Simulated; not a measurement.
**V_O in ZnO (P6_3mc), charge +2**

Aim: the structure, spin and electronic states of V_O in ZnO (P6_3mc) with charge +2. The model is a cell of 32 host atoms with 1 O taken out.

Program: an electronic-structure code. Level of theory: plane-wave PAW DFT, r2SCAN; relaxation and single points of a defect supercell at fixed charge in a uniform background. Results are calculated unless marked as measured.

## 1. The structure

The cell holds 31 atoms: 16 Zn and 15 O. Its edges and angles: a = 6.470 Å, b = 6.470 Å, c = 10.424 Å, α = 90.0°, β = 90.0°, γ = 120.0°. It derives from ZnO (space group P6_3mc). Nearest the centre at fractional (0.333, 0.667, 0.440): Zn6 at 1.97 Å, Zn29 at 1.97 Å, Zn13 at 1.97 Å, Zn9 at 1.98 Å, O4 at 3.21 Å, O27 at 3.21 Å, O11 at 3.21 Å, O8 at 3.21 Å. The cell carries charge +2.

The host's dielectric constants go in as inputs: (5.30, 5.30, 5.34) for the electrons alone, (10.07, 10.07, 10.93) with the ions, from a response run on this crystal (DFPT, PBEsol) at that run's own cell.

The cell's shortest repeat is 6.5 Å.

## 2. Relaxation, r2SCAN

Random displacements of about 0.05 Å break the site symmetry at the start, so that the relaxation can reach a distorted minimum if there is one. Forces are taken at one point at (¼, ¼, ¼). The cell holds 2 electrons fewer than the neutral one, with a uniform background that keeps it neutral on the whole.

qp2.relax/input.yaml

```yaml
crystal:
  lattice:
    - [6.46979099, 0.0, 0.0]
    - [-3.23489549, 5.60300335, 0.0]
    - [0.0, 0.0, 10.424417]
  atoms:
    - { symbol: Zn, position: [0.33333333, 0.16666667, 0.25020876] }
    - { symbol: Zn, position: [0.16666667, 0.33333333, 0.00020876] }
    - { symbol: O, position: [0.33333333, 0.16666667, 0.43994624] }
    - { symbol: O, position: [0.16666667, 0.33333333, 0.18994624] }
    - { symbol: Zn, position: [0.33333333, 0.16666667, 0.75020876] }
    - { symbol: Zn, position: [0.16666667, 0.33333333, 0.50020876] }
    - { symbol: O, position: [0.33333333, 0.16666667, 0.93994624] }
    - { symbol: O, position: [0.16666667, 0.33333333, 0.68994624] }
    - { symbol: Zn, position: [0.33333333, 0.66666667, 0.25020876] }
    - { symbol: Zn, position: [0.16666667, 0.83333333, 0.00020876] }
    - { symbol: O, position: [0.16666667, 0.83333333, 0.18994624] }
    - { symbol: Zn, position: [0.33333333, 0.66666667, 0.75020876] }
    - { symbol: Zn, position: [0.16666667, 0.83333333, 0.50020876] }
    - { symbol: O, position: [0.33333333, 0.66666667, 0.93994624] }
    - { symbol: O, position: [0.16666667, 0.83333333, 0.68994624] }
    - { symbol: Zn, position: [0.83333333, 0.16666667, 0.25020876] }
    - { symbol: Zn, position: [0.66666667, 0.33333333, 0.00020876] }
    - { symbol: O, position: [0.83333333, 0.16666667, 0.43994624] }
    - { symbol: O, position: [0.66666667, 0.33333333, 0.18994624] }
    - { symbol: Zn, position: [0.83333333, 0.16666667, 0.75020876] }
    - { symbol: Zn, position: [0.66666667, 0.33333333, 0.50020876] }
    - { symbol: O, position: [0.83333333, 0.16666667, 0.93994624] }
    - { symbol: O, position: [0.66666667, 0.33333333, 0.68994624] }
    - { symbol: Zn, position: [0.83333333, 0.66666667, 0.25020876] }
    - { symbol: Zn, position: [0.66666667, 0.83333333, 0.00020876] }
    - { symbol: O, position: [0.83333333, 0.66666667, 0.43994624] }
    - { symbol: O, position: [0.66666667, 0.83333333, 0.18994624] }
    - { symbol: Zn, position: [0.83333333, 0.66666667, 0.75020876] }
    - { symbol: Zn, position: [0.66666667, 0.83333333, 0.50020876] }
    - { symbol: O, position: [0.83333333, 0.66666667, 0.93994624] }
    - { symbol: O, position: [0.66666667, 0.83333333, 0.68994624] }
  host:
    repeats: [2, 2, 2]
    atoms:
      - { symbol: Zn, position: [0.66666667, 0.33333333, 0.50041752] }
      - { symbol: Zn, position: [0.33333333, 0.66666667, 0.00041752] }
      - { symbol: O, position: [0.66666667, 0.33333333, 0.87989248] }
      - { symbol: O, position: [0.33333333, 0.66666667, 0.37989248] }
total_charge: 2
basis:
  ecutwfc: 500
  xc_grid: 2
hamiltonian:
  xc: r2scan
  pseudopotentials: { kind: paw, paw: { folder: soft_1 } }
kpoints:
  mp_grid: { grid: [1, 1, 1], shift: [0.25, 0.25, 0.25] }
scf:
  occupations: { method: fixed }
  max_iter: 60
output:
  forces: true
  charged_corrections:
    epsilon: [5.3, 5.3, 5.34]
    static_epsilon: [10.07, 10.07, 10.93]
    defect_position: [0.333333, 0.666667, 0.439946]
relax:
  f_tol: 0.02
  max_steps: 80
  random_displacement: { amplitude: 0.05, seed: 7498 }
checkpoint:
  write: "../qp2.relax.run"
  compress: false
  write_wavefunctions: true
  write_every: 100000
```

The run is started by

```sh
$ dft run input.yaml --threads 4 --pin off --max-ram 7536MiB --backend cpu --events-out ev --progress --plain --runs-dir out
```

Numbers of over 12 decimals in the logs are rounded to 6 here.

What it wrote:

```text
[... repeated set-up lines and file paths are left out, and long positions are rounded to six places ...]
Engine: dft, aarch64-unknown-linux-gnu
Pseudopotentials: kind: paw
Pseudopotential: Zn, paw, valence charge 12, recommended cutoff 500 eV (meta_gga), soft_1/Zn.paw
Pseudopotential: O, paw, valence charge 6, recommended cutoff 500 eV (meta_gga), soft_1/O.paw
Functional definition: r2SCAN
  parameter k0 = 0.174
  parameter k1 = 0.065
  parameter a1 = 4.9479
  exchange = r2scan_x(k0 = k0, k1 = k1, a1 = a1)
  correlation = r2scan_c
Crystal: 31 atoms, lattice volume = 377.888 Å³
Basis set: ecut = 500 eV, 9573 PW (Γ), exchange–correlation on 96×96×160 points (8 copies of the dense FFT grid, shifted against one another)
Bands: 171, of which v1, the nominal top of the filled ones, is band 140 counted from 1 (139 counted from 0)
Symmetry: 1 space group operations
k-points: 1
Non-local potential: Zn, projectors of the file, l = 0: 2, l = 1: 2, l = 2: 3, l = 3: 1
Non-local potential: O, projectors of the file, l = 0: 2, l = 1: 2, l = 2: 1
PAW form: soft (Blöchl's): semilocal exchange-correlation on the pseudo side does not see the compensation charge
PAW frozen core: Zn, regenerated for the run's functional (the file was generated under x = pbe(κ = 0.804, μ = 0.219515), c = pbe(β = 0.066725))
PAW frozen core: O, regenerated for the run's functional (the file was generated under x = pbe(κ = 0.804, μ = 0.219515), c = pbe(β = 0.066725))
PAW one-centre angular grid: Zn, 590 points (default); XC on 160 Gauss nodes
PAW one-centre angular grid: O, 302 points (default); XC on 160 Gauss nodes
Initial density: superposition of atomic densities (chi_scale 0.1, normalization cell, long waves kept (reshape's long-wave potential 0.65 eV rms))
Initial wavefunctions: pseudopotential atomic-orbital guess
Functional: x = r2scan, c = r2scan; τ floored in thin density (d = 2e-4 eV/Å³)
SCF iter   1: F=—  HF=-61778.664203 eV  |F-HF|=—  |Δ(HF+E_count)|=         —  Δρ=1.52e-1  dr2=4.71e1  dr2_τ=5.69e-1  ethr=3.10e-3  ⟨swp⟩=5.0  Hψ=626  notcnv=0  defer=29
preconditioner: auto → Resta (q_TF=auto, 2.595 Å⁻¹)  ε∞=5.6  [insulator: Δε(μ)=1.392 eV  Ē_g=14.906 eV  n_scr=110 (ndim 8)  ℏωp=32.0 eV  f_vac=0.000  ε∞_Penn≈5.6]
SCF iter   2: F=—  HF=-61764.348533 eV  |F-HF|=—  |Δ(HF+E_count)|=    1.43e1  Δρ=3.30e-2  dr2=3.73e0  dr2_τ=1.75e-1  ethr=3.10e-3  ⟨swp⟩=3.0  Hψ=318  notcnv=0  defer=29
SCF iter   3: F=—  HF=-61763.530703 eV  |F-HF|=—  |Δ(HF+E_count)|=   8.18e-1  Δρ=2.28e-2  dr2=1.74e0  dr2_τ=2.87e-2  ethr=1.33e-3  ⟨swp⟩=2.0  Hψ=314  notcnv=0  defer=29
SCF iter   4: F=—  HF=-61763.613652 eV  |F-HF|=—  |Δ(HF+E_count)|=   8.29e-2  Δρ=1.08e-2  dr2=2.05e-1  dr2_τ=6.75e-3  ethr=6.22e-4  ⟨swp⟩=3.0  Hψ=272  notcnv=0  defer=29
SCF iter   5: F=—  HF=-61763.806845 eV  |F-HF|=—  |Δ(HF+E_count)|=   1.93e-1  Δρ=5.98e-3  dr2=1.53e-1  dr2_τ=6.32e-3  ethr=7.33e-5  ⟨swp⟩=3.0  Hψ=316  notcnv=0  defer=29
SCF iter   6: F=—  HF=-61763.773964 eV  |F-HF|=—  |Δ(HF+E_count)|=   3.29e-2  Δρ=2.76e-3  dr2=2.19e-2  dr2_τ=1.28e-4  ethr=5.46e-5  ⟨swp⟩=2.0  Hψ=281  notcnv=0  defer=29
SCF iter   7: F=—  HF=-61763.772065 eV  |F-HF|=—  |Δ(HF+E_count)|=   1.90e-3  Δρ=8.18e-4  dr2=1.46e-3  dr2_τ=9.25e-5  ethr=7.80e-6  ⟨swp⟩=3.0  Hψ=270  notcnv=0  defer=29
SCF iter   8: F=—  HF=-61763.772515 eV  |F-HF|=—  |Δ(HF+E_count)|=   4.50e-4  Δρ=4.18e-4  dr2=4.02e-4  dr2_τ=1.17e-5  ethr=5.22e-7  ⟨swp⟩=2.0  Hψ=298  notcnv=0  defer=29
SCF iter   9: F=—  HF=-61763.772445 eV  |F-HF|=—  |Δ(HF+E_count)|=   6.99e-5  Δρ=1.98e-4  dr2=1.27e-4  dr2_τ=3.54e-6  ethr=1.44e-7  ⟨swp⟩=2.0  Hψ=267  notcnv=0  defer=29
SCF iter  10: F=—  HF=-61763.772430 eV  |F-HF|=—  |Δ(HF+E_count)|=   1.48e-5  Δρ=6.13e-5  dr2=1.20e-5  dr2_τ=8.53e-7  ethr=4.54e-8  ⟨swp⟩=2.0  Hψ=282  notcnv=0  defer=29
SCF iter  11: F=-61763.772428 eV  HF=-61763.772428 eV  |F-HF|=4.17e-7  |Δ(HF+E_count)|=   1.98e-6  Δρ=2.42e-5  dr2=1.35e-6  dr2_τ=5.12e-8  ethr=3.57e-9  ⟨swp⟩=4.0  Hψ=575  notcnv=0
SCF 1 converged in 11 iterations: F = -61763.772428 eV  dr2 = 1.35e-6
  greatest PAW one-centre occupation: 0.988 electrons in one spin orbital (limit 2), on the Zn atom at site 12 (counted from 0), in its partial waves of l = 2
relax step   1: F+E_penalty+E_count = -61763.77242772 eV  Δ(F+E_penalty+E_count) = +0.000e0 eV  max|allowed force component| = 1.830e0 eV/Å  Δτ_max = 0.0000 Å  (11 SCF iters, dr2 threshold 1.00e-5 eV, accepted)
[... the SCF cycles and remarks between the steps are left out from here to the last step ...]
relax step   2: F+E_penalty+E_count = -61764.92293816 eV  Δ(F+E_penalty+E_count) = -1.151e0 eV  max|allowed force component| = 1.203e0 eV/Å  Δτ_max = 0.1573 Å  (8 SCF iters, dr2 threshold 1.00e-4 eV, accepted)
relax step   3: F+E_penalty+E_count = -61765.55199310 eV  Δ(F+E_penalty+E_count) = -6.291e-1 eV  max|allowed force component| = 7.844e-1 eV/Å  Δτ_max = 0.1979 Å  (7 SCF iters, dr2 threshold 9.04e-5 eV, accepted)
relax step   4: F+E_penalty+E_count = -61765.60627403 eV  Δ(F+E_penalty+E_count) = -5.428e-2 eV  max|allowed force component| = 8.558e-2 eV/Å  Δτ_max = 0.0537 Å  (5 SCF iters, dr2 threshold 1.00e-4 eV, accepted)
relax step   5: F+E_penalty+E_count = -61765.61242058 eV  Δ(F+E_penalty+E_count) = -6.147e-3 eV  max|allowed force component| = 3.801e-2 eV/Å  Δτ_max = 0.0154 Å  (7 SCF iters, dr2 threshold 4.58e-7 eV, accepted)
relax step   6: F+E_penalty+E_count = -61765.60901286 eV  Δ(F+E_penalty+E_count) = +3.408e-3 eV  max|allowed force component| = 7.110e-2 eV/Å  Δτ_max = 0.0325 Å  (8 SCF iters, rejected (line search))
SCF iter   1: F=—  HF=-61765.595960 eV  |F-HF|=—  |Δ(HF+E_count)|=         —  Δρ=3.84e-3  dr2=2.60e-2  dr2_τ=8.52e-2  ethr=8.85e-5  ⟨swp⟩=6.0  Hψ=396  notcnv=0  defer=29
SCF iter   2: F=—  HF=-61765.614295 eV  |F-HF|=—  |Δ(HF+E_count)|=   1.83e-2  Δρ=2.03e-3  dr2=6.04e-3  dr2_τ=1.38e-4  ethr=9.28e-6  ⟨swp⟩=3.0  Hψ=331  notcnv=0  defer=29
SCF iter   3: F=—  HF=-61765.613868 eV  |F-HF|=—  |Δ(HF+E_count)|=   4.26e-4  Δρ=4.39e-4  dr2=4.18e-4  dr2_τ=5.66e-5  ethr=2.16e-6  ⟨swp⟩=2.0  Hψ=271  notcnv=0  defer=29
SCF iter   4: F=—  HF=-61765.613861 eV  |F-HF|=—  |Δ(HF+E_count)|=   6.78e-6  Δρ=1.46e-4  dr2=5.03e-5  dr2_τ=6.74e-6  ethr=1.49e-7  ⟨swp⟩=2.0  Hψ=284  notcnv=0  defer=29
SCF iter   5: F=—  HF=-61765.614076 eV  |F-HF|=—  |Δ(HF+E_count)|=   2.14e-4  Δρ=4.63e-5  dr2=6.41e-6  dr2_τ=3.06e-7  ethr=1.80e-8  ⟨swp⟩=2.0  Hψ=284  notcnv=0  defer=27
SCF iter   6: F=—  HF=-61765.614079 eV  |F-HF|=—  |Δ(HF+E_count)|=   2.84e-6  Δρ=2.85e-5  dr2=2.48e-6  dr2_τ=1.51e-7  ethr=2.29e-9  ⟨swp⟩=2.0  Hψ=284  notcnv=0  defer=27
SCF iter   7: F=—  HF=-61765.614078 eV  |F-HF|=—  |Δ(HF+E_count)|=   2.14e-7  Δρ=6.16e-6  dr2=1.72e-7  dr2_τ=4.85e-9  ethr=8.87e-10  ⟨swp⟩=2.0  Hψ=284  notcnv=0  defer=27
SCF iter   8: F=-61765.614078 eV  HF=-61765.614078 eV  |F-HF|=4.53e-8  |Δ(HF+E_count)|=   4.02e-8  Δρ=4.46e-6  dr2=6.05e-8  dr2_τ=5.86e-9  ethr=3.57e-11  ⟨swp⟩=4.0  Hψ=580  notcnv=0
SCF 7 converged in 8 iterations: F = -61765.614078 eV  dr2 = 6.05e-8
relax step   7: F+E_penalty+E_count = -61765.61407843 eV  Δ(F+E_penalty+E_count) = -1.658e-3 eV  max|allowed force component| = 9.519e-3 eV/Å  Δτ_max = 0.0150 Å  (8 SCF iters, accepted)
NSCF: frozen V_eff on 1 k-points
the band table was solved once a step of the walk had ended and its energy, with any forces and stress, was formed, with the checks that follow a solve (759 applications of the Hamiltonian). They found nothing against the state; [...]
iter 1 solved again at ethr=2.18e-11 eV; its pass at ethr=3.10e-3 eV (dr2=6.11e-8 eV) is discarded
SCF iter   1: F=—  HF=-61765.614078 eV  |F-HF|=—  |Δ(HF+E_count)|=         —  Δρ=4.45e-6  dr2=6.04e-8  dr2_τ=5.85e-9  ethr=2.18e-11  ⟨swp⟩=1.0  Hψ=476  notcnv=0
SCF iter   2: F=-61765.614078 eV  HF=-61765.614078 eV  |F-HF|=4.07e-9  |Δ(HF+E_count)|=   1.18e-8  Δρ=1.09e-6  dr2=1.03e-8  dr2_τ=9.67e-10  ethr=2.16e-11  ⟨swp⟩=4.0  Hψ=544  notcnv=0
SCF 8 converged in 2 iterations: F = -61765.614078 eV  dr2 = 1.03e-8
NSCF: frozen V_eff on 1 k-points
the band table was solved once a step of the walk had ended and its energy, with any forces and stress, was formed, with the checks that follow a solve (567 applications of the Hamiltonian). They found nothing against the state; [...]
SCF converged after 2 iterations
Free energy (F): -61765.614078 eV
Harris-Foulkes:  -61765.614078 eV  (|F-HF|=4.07e-9)
Internal energy: -61765.614078 eV  (E = F + TS)
E sigma→0 (E₀):  -61765.614078 eV
Fermi energy:    6.408357 eV
--- Per-component energies (eV) ---
  E_band       = 311.769723
  E_kinetic    = 4846.296877
  E_local      = -36638.001580  (includes V_loc(G=0)·N_el)
  E_nonlocal   = 14063.225815
  E_hartree    = 13954.364348
  E_xc         = -2154.456772
  E_vxc        = -2312.435199  (∫ρ·V_xc dr)
  E_paw        = -33155.388291  (= ΣΔE_a)
  E_vpaw       = -7691.981393  (= ΣTr[D̂ρ^β])
  E_aug_tail   = 0.004930  (compensation charges beyond the density's cutoff)
  E_vtau       = 135.933443  (kinetic-family band-sum trace: ∫τ·v_τ [+ j·A + Jᵃ·Aᵃ] dr)
  E_ewald      = -22678.258420
  E_core_change = -3.400987  (= ΣΔE_core)
  E_smearing   = -0.000000  (= −TS)
  E_closure    = 0.000000  (closes the sum)
  E_deformation_potential = 27.735495  (in the stress; not in F)
  Σ components = -61765.614078   (vs F -61765.614078, Δ=0.00e0)
--- Forces (eV/Å), atoms counted from 1 ---
  atom   1  Zn    -0.00798735    -0.00493190    -0.00315928
  atom   2  Zn     0.00178218     0.00552056    -0.00137603
  atom   3  O     -0.00113224    -0.00102604     0.00296157
  atom   4  O     -0.00096507     0.00475514    -0.00167563
  atom   5  Zn    -0.00455647     0.00391847     0.00133869
  atom   6  Zn     0.00276624     0.00081983     0.00276855
  atom   7  O     -0.00612958    -0.00348816    -0.00215071
  atom   8  O      0.00434224    -0.00425857     0.00230576
  atom   9  Zn     0.00245678     0.00288468     0.00271266
  atom  10  Zn     0.00951292    -0.00409230    -0.00338374
  atom  11  O      0.00472466    -0.00284714    -0.00176789
  atom  12  Zn    -0.00222449    -0.00171025     0.00193031
  atom  13  Zn     0.00189232     0.00306821     0.00540145
  atom  14  O     -0.00587757     0.00100930     0.00165790
  atom  15  O     -0.00043697    -0.00291406    -0.00374030
  atom  16  Zn    -0.00457921     0.00043464    -0.00628581
  atom  17  Zn     0.00551734     0.00064859     0.00146310
  atom  18  O     -0.00123498     0.00201162     0.00059047
  atom  19  O      0.00460277    -0.00014376    -0.00199454
  atom  20  Zn    -0.00575028     0.00192051    -0.00136426
  atom  21  Zn     0.00029934     0.00468911    -0.00486477
  atom  22  O     -0.00018621    -0.00248213    -0.00439604
  atom  23  O      0.00316389    -0.00505057     0.00223030
  atom  24  Zn     0.00192074     0.00243096     0.00060288
  atom  25  Zn     0.00273747    -0.00129867    -0.00369662
  atom  26  O     -0.00123769    -0.00377078     0.00415431
  atom  27  O     -0.00227629     0.00047004     0.00114095
  atom  28  Zn    -0.00271164     0.00176005    -0.00334240
  atom  29  Zn     0.00091714    -0.00164220     0.00565693
  atom  30  O     -0.00427211     0.00145678     0.00000913
  atom  31  O      0.00472357     0.00128118    -0.00050180
  max |Σ_I F_I| component: 6.77e-3 eV/Å
--- Charged-cell corrections in eV (Makov–Payne, q = +2.000 e, ε = [10.070, 10.070, 10.930]) ---
  F (periodic)     = -61765.614078  (uncorrected; the corrections below are reported, never added to it)
  E_corr1          = +0.994190  (monopole, q²α_M/2ε̄L, of the cell on which ε is isotropic)
  F Makov-Payne    = -61764.619888  (F + E_corr1; no measured alignment; for a localised charge, not one spread in a band: unchecked)
  no potential alignment in this run, which stands beside a crystal: run the host's input off dft write-host-input, and read the two finished runs by dft place-levels (neither reads a slab, a wire or a sheet, whose cell leaves a vacuum)
--- Band table (eV) ---
  k-point 0: bands = ["-12.5285", "-12.3963", "-12.2447", "-12.1062", [... 163 left out ...] "16.5641", "16.6552", "16.7358", "16.8066"]
--- Relaxed structure (7 steps of the walk, 6 accepted, 0 SCFs on fresh bases) ---
  F+E_penalty+E_count = -61765.61407843 eV   max|allowed force component| = 9.519e-3 eV/Å
  atoms:
    - { symbol: Zn, position: [0.337793, 0.166565, 0.244665] }
    - { symbol: Zn, position: [0.161479, 0.328609, -0.003014] }
    - { symbol: O, position: [0.334702, 0.168696, 0.438342] }
    - { symbol: O, position: [0.165400, 0.329057, 0.192502] }
    - { symbol: Zn, position: [0.341013, 0.168036, 0.754215] }
    - { symbol: Zn, position: [0.142622, 0.289780, 0.509950] }
    - { symbol: O, position: [0.333321, 0.168907, 0.940662] }
    - { symbol: O, position: [0.169611, 0.335737, 0.689232] }
    - { symbol: Zn, position: [0.334788, 0.664604, 0.204663] }
    - { symbol: Zn, position: [0.162200, 0.838641, -0.002740] }
    - { symbol: O, position: [0.167092, 0.833593, 0.192187] }
    - { symbol: Zn, position: [0.335410, 0.665568, 0.756812] }
    - { symbol: Zn, position: [0.142893, 0.856961, 0.510671] }
    - { symbol: O, position: [0.332574, 0.668025, 0.945917] }
    - { symbol: O, position: [0.169320, 0.831469, 0.689431] }
    - { symbol: Zn, position: [0.832694, 0.166923, 0.244606] }
    - { symbol: Zn, position: [0.664754, 0.335861, 0.000565] }
    - { symbol: O, position: [0.830669, 0.169631, 0.437725] }
    - { symbol: O, position: [0.667373, 0.332891, 0.190541] }
    - { symbol: Zn, position: [0.832913, 0.168248, 0.754334] }
    - { symbol: Zn, position: [0.664933, 0.335316, 0.502755] }
    - { symbol: O, position: [0.831540, 0.169102, 0.940990] }
    - { symbol: O, position: [0.668428, 0.332870, 0.689254] }
    - { symbol: Zn, position: [0.833859, 0.662661, 0.244421] }
    - { symbol: Zn, position: [0.671602, 0.839032, -0.002843] }
    - { symbol: O, position: [0.831442, 0.665539, 0.438143] }
    - { symbol: O, position: [0.670484, 0.834239, 0.192589] }
    - { symbol: Zn, position: [0.832781, 0.660010, 0.754473] }
    - { symbol: Zn, position: [0.710426, 0.857624, 0.509936] }
    - { symbol: O, position: [0.831992, 0.667667, 0.940862] }
    - { symbol: O, position: [0.665398, 0.831615, 0.689297] }
```

Elapsed: 48 s, on 4 threads of Arm Neoverse V1, shared host; peak memory 0.93 GiB; 3 min of CPU time.

The steps of the relaxation:

```csv
step,energy less that of the first step (eV),largest force component (eV/Å)
1,0.0000,1.8297
2,-1.1505,1.2029
3,-1.7796,0.7844
4,-1.8338,0.0856
5,-1.8400,0.0380
6,-1.8366,0.0711
7,-1.8417,0.0095
```

Relaxation step 6 was tried and not accepted.

The atoms that moved most (Å, from the sites as typed, ahead of the random displacement, the mean shift of all atoms taken out):

```csv
atom,dx,dy,dz,length
Zn9,0.016,-0.013,-0.471,0.471
Zn13,-0.230,0.131,0.113,0.288
Zn6,-0.015,-0.246,0.105,0.268
Zn29,0.205,0.134,0.105,0.266
Zn12,0.017,-0.008,0.073,0.075
O14,-0.009,0.006,0.066,0.067
Zn28,0.018,-0.039,0.048,0.065
Zn5,0.045,0.006,0.046,0.065
```

Final coordinates:

```xyz
31
Lattice="6.4698 0.0000 0.0000 -3.2349 5.6030 0.0000 0.0000 0.0000 10.4244" Properties=species:S:1:pos:R:3 pbc="T T T"
Zn    1.6466    0.9333    2.5505
Zn   -0.0183    1.8412   -0.0314
O     1.6197    0.9452    4.5695
O     0.0056    1.8437    2.0067
Zn    1.6627    0.9415    7.8623
Zn   -0.0147    1.6236    5.3159
O     1.6101    0.9464    9.8058
O     0.0113    1.8811    7.1848
Zn    0.0161    3.7238    2.1335
Zn   -1.6635    4.6989   -0.0286
O    -1.6155    4.6706    2.0034
Zn    0.0170    3.7292    7.8893
Zn   -1.8477    4.8016    5.3234
O    -0.0093    3.7429    9.8606
O    -1.5942    4.6587    7.1869
Zn    4.8474    0.9353    2.5499
Zn    3.2143    1.8818    0.0059
O     4.8255    0.9504    4.5630
O     3.2409    1.8652    1.9863
Zn    4.8445    0.9427    7.8635
Zn    3.2173    1.8788    5.2409
O     4.8329    0.9475    9.8093
O     3.2478    1.8651    7.1851
Zn    3.2513    3.7129    2.5479
Zn    1.6309    4.7011   -0.0296
O     3.2263    3.7290    4.5674
O     1.6392    4.6742    2.0076
Zn    3.2529    3.6980    7.8649
Zn    1.8220    4.8053    5.3158
O     3.2230    3.7409    9.8079
O     1.6148    4.6595    7.1855
```

The largest force component ends at 0.0095 eV/Å, within the tolerance of 0.02 eV/Å. The energy fell by 1.84 eV, counted from the randomly displaced start.

Neighbours of the ideal centre at the end:

```csv
atom,distance (Å)
Zn6,2.234
Zn29,2.235
Zn13,2.257
Zn9,2.453
O11,3.187
O15,3.187
O8,3.192
O27,3.196
O31,3.197
O4,3.199
O3,3.226
O26,3.226
O18,3.234
```

(Continued in part 2 of 2.)

[Logs are printed without paths, hosts, clocks, repeated set-up lines and the standing remarks that a program may print on its own settings, such as how far it seeks lower states.]

[Hosts, paths, dates, database ids (printed as entryN), source tags and the programs' standing remarks are cut or masked in the printed files.]

[A defect's name tells the site on which it was built; relaxed atoms can leave that site.]

[For some hosts the program warned that the k-mesh of the response run may be too coarse for force constants and the static dielectric constant; such warnings are not shown here.]
